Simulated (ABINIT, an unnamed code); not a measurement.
# How the form of the self-energy moves the gap of NaHO (P2_1/m), part 2 of 2

Wanted: the gap of NaHO (P2_1/m) under several approximations, with cost.

ABINIT 10.8.3; LDA and many-body steps on it, plane waves. Known limits of the many-body steps: not at the basis limit; coarse k mesh.

So far. Step 6 (G0W0, Hybertsen-Louie plasmon pole): Against G0W0 in ABINIT (4×4×2 mesh, 90 bands, screening to 141.5 eV, Godby-Needs plasmon pole), the gap moves by +0.513 eV. Step 7 (One-shot Hartree-Fock): Against G0W0 in ABINIT (4×4×2 mesh, 90 bands, screening to 141.5 eV, Godby-Needs plasmon pole), the gap moves by +7.526 eV.

**8. Screening, 4×4×2 mesh, 90 bands, screening to 141.5 eV**

This step: RPA screening on LDA, plane waves, norm-conserving pseudopotentials.

The input, run.abi:

```
acell 3*1.0 Angstrom
rprim 
  3.377892849400 0.000000000000 0.000000000000
  0.000000000000 3.372063600000 0.000000000000
  -1.555168605400 0.000000000000 5.386956247000
ntypat 3
znucl 11 1 8
natom 6
typat 1 1 2 2 3 3
xred 
  0.667027160000 0.250000000000 0.818371550000
  0.332972840000 0.750000000000 0.181628450000
  0.959471820000 0.250000000000 0.419055050000
  0.040528180000 0.750000000000 0.580944950000
  0.146226840000 0.750000000000 0.759474810000
  0.853773160000 0.250000000000 0.240525190000
pp_dirpath "pseudos"
pseudos "Na.upf, H.upf, O.upf"
ecut 38
ngkpt 4 4 2
nshiftk 1
shiftk 0 0 0
kptopt 1
chksymbreak 0
istwfk *1
occopt 1
irdwfk 1
optdriver 3
nband 90
ecuteps 5.2
inclvkb 2
awtr 1
symchi 1
gwcalctyp 2
nfreqre 16
freqremax 40 eV
nfreqim 8
spmeth 1
nomegasf 120
indata_prefix "in"
outdata_prefix "out"
tmpdata_prefix "tmp"
```

On the command line:

```
> OMP_NUM_THREADS=1 mpirun -n 4 abinit run.abi > log
```

The program printed:

```text
.Version 10.8.3 of ABINIT. v10.8.2 released Aug 2026.

 Symmetries : space group P2_1/m (# 11); Bravais mP (primitive monocl.)
[... echo of the input left out ...]
== DATASET  1 ==================================================================
-   mpi_nproc: 4, omp_nthreads: 1 (-1 if OMP is not activated)

--- !DatasetInfo
iteration_state: {dtset: 1, }
dimensions: {natom: 6, nkpt: 18, mband: 90, nsppol: 1, nspinor: 1, nspden: 1, mpw: 4656, }
cutoff_energies: {ecut:  38.0, pawecutdg:  -1.0, }
electrons: {nelect:   3.20000000E+01, charge:   0.00000000E+00, occopt:   1.00000000E+00, tsmear:   1.00000000E-02, }

 SCREENING: Calculation of the susceptibility and dielectric matrices

 Based on a program developped by R.W. Godby, V. Olevano, G. Onida, and L. Reining.
 Incorporated in ABINIT by V. Olevano, G.-M. Rignanese, and M. Torrent.
.Using double precision arithmetic ; gwpc =  8

[... cell and pseudopotentials left out ...]
--------------------------------------------------------------------------------

 ==== K-mesh for the wavefunctions ====
 Number of points in the irreducible wedge :    18
[... list of points left out ...]
 Together with  4 symmetry operations and time-reversal symmetry
 yields    32 points in the full Brillouin Zone.

 ==== Q-mesh for the screening function ====
 Number of points in the irreducible wedge :    18
[... list of points left out ...]
 Together with  4 symmetry operations and time-reversal symmetry
 yields    32 points in the full Brillouin Zone.

 setmesh: FFT mesh size selected  =    27x   30x   45
          total number of points  =        36450

 vcoul_init : cutoff-mode = AUXILIARY_FUNCTION
 q-points for optical limit:   1
     1)      0.000010    0.000020    0.000030

- screening: taking advantage of time-reversal symmetry
- Maximum band index for partially occupied states nbvw = 16
- Remaining bands to be divided among processors   nbcw = 74
- Number of bands treated by each node ~18

 Number of electrons calculated from density =   32.0000; Expected =   32.0000
 average of density, n =  0.077280
 r_s =    1.4564
 omega_plasma =   26.8157 [eV]

 calculating chi0 at frequencies [eV] :
  1    0.000000E+00    0.000000E+00
  2    2.666667E+00    0.000000E+00
  3    5.333333E+00    0.000000E+00
[...]
23    0.000000E+00    6.829502E+01
 24    0.000000E+00    9.616013E+01

--------------------------------------------------------------------------------
  q-point number  1        q = ( 0.000000, 0.000000, 0.000000) [r.l.u.]
--------------------------------------------------------------------------------
[... chi0 elements left out ...]
  [... further frequencies ...]

 No. of calculated frequencies >  15, stop printing
 For q-point:  0.000010 0.000020 0.000030
  dielectric constant =   2.4026
  dielectric constant without local fields =   2.6474

  Average fulfillment of the sum rule on Im[epsilon] for q-point    1 :     47.26  [%]
[... wings left out ...]
  q-point number  2        q = ( 0.250000, 0.000000, 0.000000) [r.l.u.]
--------------------------------------------------------------------------------
[... chi0 elements left out ...]
  [... further frequencies ...]

 No. of calculated frequencies >  15, stop printing
  Average fulfillment of the sum rule on Im[epsilon] for q-point    2 :     55.57  [%]

 [... 16 further q-points ...]
```

Numbers from this step:

```yaml
eps_infinity_with_local_fields_on_this_mesh_along_the_program_s_q_direction: 2.403
the_same_without_local_fields: 2.647
plasma_frequency: 26.82 eV
plane_waves_in_the_screening_matrix: 239
```

**9. G0W0, contour deformation**

This step: G0W0 on LDA, plane waves, norm-conserving pseudopotentials.

run.abi: that of step 8 with these lines changed.

```diff
@@ -27,14 +27,14 @@
 irdwfk 1
-optdriver 3
+optdriver 4
 nband 90
+gwcalctyp 2
+ecutsigx 38
+symsigma 1
+nkptgw 1
+kptgw 
+  0.0000000000 0.0000000000 0.0000000000
+bdgw 
+  15 18
 ecuteps 5.2
-inclvkb 2
-awtr 1
-symchi 1
-gwcalctyp 2
-nfreqre 16
-freqremax 40 eV
-nfreqim 8
-spmeth 1
-nomegasf 120
+irdscr 1
 indata_prefix "in"
```

The program printed:

```text
.Version 10.8.3 of ABINIT. v10.8.2 released Aug 2026.

 Symmetries : space group P2_1/m (# 11); Bravais mP (primitive monocl.)
[... echo of the input left out ...]
== DATASET  1 ==================================================================
-   mpi_nproc: 4, omp_nthreads: 1 (-1 if OMP is not activated)

--- !DatasetInfo
iteration_state: {dtset: 1, }
dimensions: {natom: 6, nkpt: 18, mband: 90, nsppol: 1, nspinor: 1, nspden: 1, mpw: 4656, }
cutoff_energies: {ecut:  38.0, pawecutdg:  -1.0, }
[...]
16  -0.356 -19.230 -25.098   4.170   0.752  -0.330 -20.507  -1.276  -1.632
[...]
18   8.167  -9.751  -4.415  -3.119   0.837  -0.195  -7.896   1.855  10.022
       18   0.000   0.000   0.000  -0.003   0.000   0.000  -0.003  -0.003  -0.003

== END DATASET(S) ==============================================================
================================================================================

 -outvars: echo values of variables after computation  --------
           etotal      0.0000000000E+00
            nband          90
             nkpt          18
          spgroup          11
 [... the other variables as echoed above ...]

 Calculation completed.
```

Numbers from this step:

* G0W0 gap on the points computed: 5.76 eV
* starting gap on the mesh: 2.933 eV
* k of the valence top: 0, 0, 0
* k of the conduction bottom: 0, 0, 0
* least direct G0W0 gap on the computed points: 5.76 eV

Against G0W0 in ABINIT (4×4×2 mesh, 90 bands, screening to 141.5 eV, Godby-Needs plasmon pole), the gap moves by −0.066 eV.

**10. The runs together**

```
                               run   mesh  bands  screening cutoff (eV)  DFT gap (eV)  gap on the mesh (eV)  direct (eV)  ε∞ used
    G0W0, Godby-Needs plasmon pole  4×4×2     90                  141.5         2.933                 5.826        5.826     2.39
    G0W0, Engel-Farid plasmon pole  4×4×2     90                  141.5         2.933                 5.867        5.867     2.39
G0W0, Hybertsen-Louie plasmon pole  4×4×2     90                  141.5         2.933                 6.339        6.339     2.39
             one-shot Hartree-Fock  4×4×2      -                      -         2.933                13.352       13.352        -
         G0W0, contour deformation  4×4×2     90                  141.5         2.933                 5.760        5.760     2.40
```

**11. What came out**

* G0W0, Godby-Needs plasmon pole: 5.826 eV
* G0W0, Engel-Farid plasmon pole: 5.867 eV
* G0W0, Hybertsen-Louie plasmon pole: 6.339 eV
* one-shot Hartree-Fock: 13.352 eV
* G0W0, contour deformation: 5.760 eV
* known limits: not at the basis limit; coarse k mesh

**Reading.** G0W0, Engel-Farid plasmon pole: +0.041 eV against G0W0, Godby-Needs plasmon pole. G0W0, Hybertsen-Louie plasmon pole: +0.513 eV against G0W0, Godby-Needs plasmon pole. One-shot Hartree-Fock: +7.526 eV against G0W0, Godby-Needs plasmon pole. G0W0, contour deformation: −0.066 eV against G0W0, Godby-Needs plasmon pole. Bare exchange alone opens the gap to 13.35 eV; against G0W0, correlation takes back 7.53 eV. Bands and cutoff are finite, so the gap is not at the basis limit. The miss can reach some tenths of an eV and take either sign; the mesh is an error of its own. In the G0W0 runs levels were corrected at 1 k point alone, so a gap called «on the mesh» is the least over those, and an edge elsewhere would be missed. The 4×4×2 mesh is coarse for this cell, which bears on the long-range parts of exchange and screening.

[Paths, hosts, dates, memory and timing lines, banners, echoed tables and standing remarks are left out of the program output.]

[Logs are printed without paths, hosts, clocks, repeated set-up lines and the standing remarks that a program may print on its own settings, such as how far it seeks lower states.]

[Runs of the session that timed out or met a known fault of the program may be left out.]

[Hosts, paths, dates, database ids (printed as entryN), source tags and the programs' standing remarks are cut or masked in the printed files.]

[G0W0 gaps are taken among the corrected bands and points alone; a level outside them can change the order at an edge.]

[Where the unnamed code stands beside ABINIT at settings called matched, ABINIT's density can come from a denser mesh and the files from another edition; pairs whose starting gaps differed by over 0.03 eV were left out, so agreement reads better than it is.]
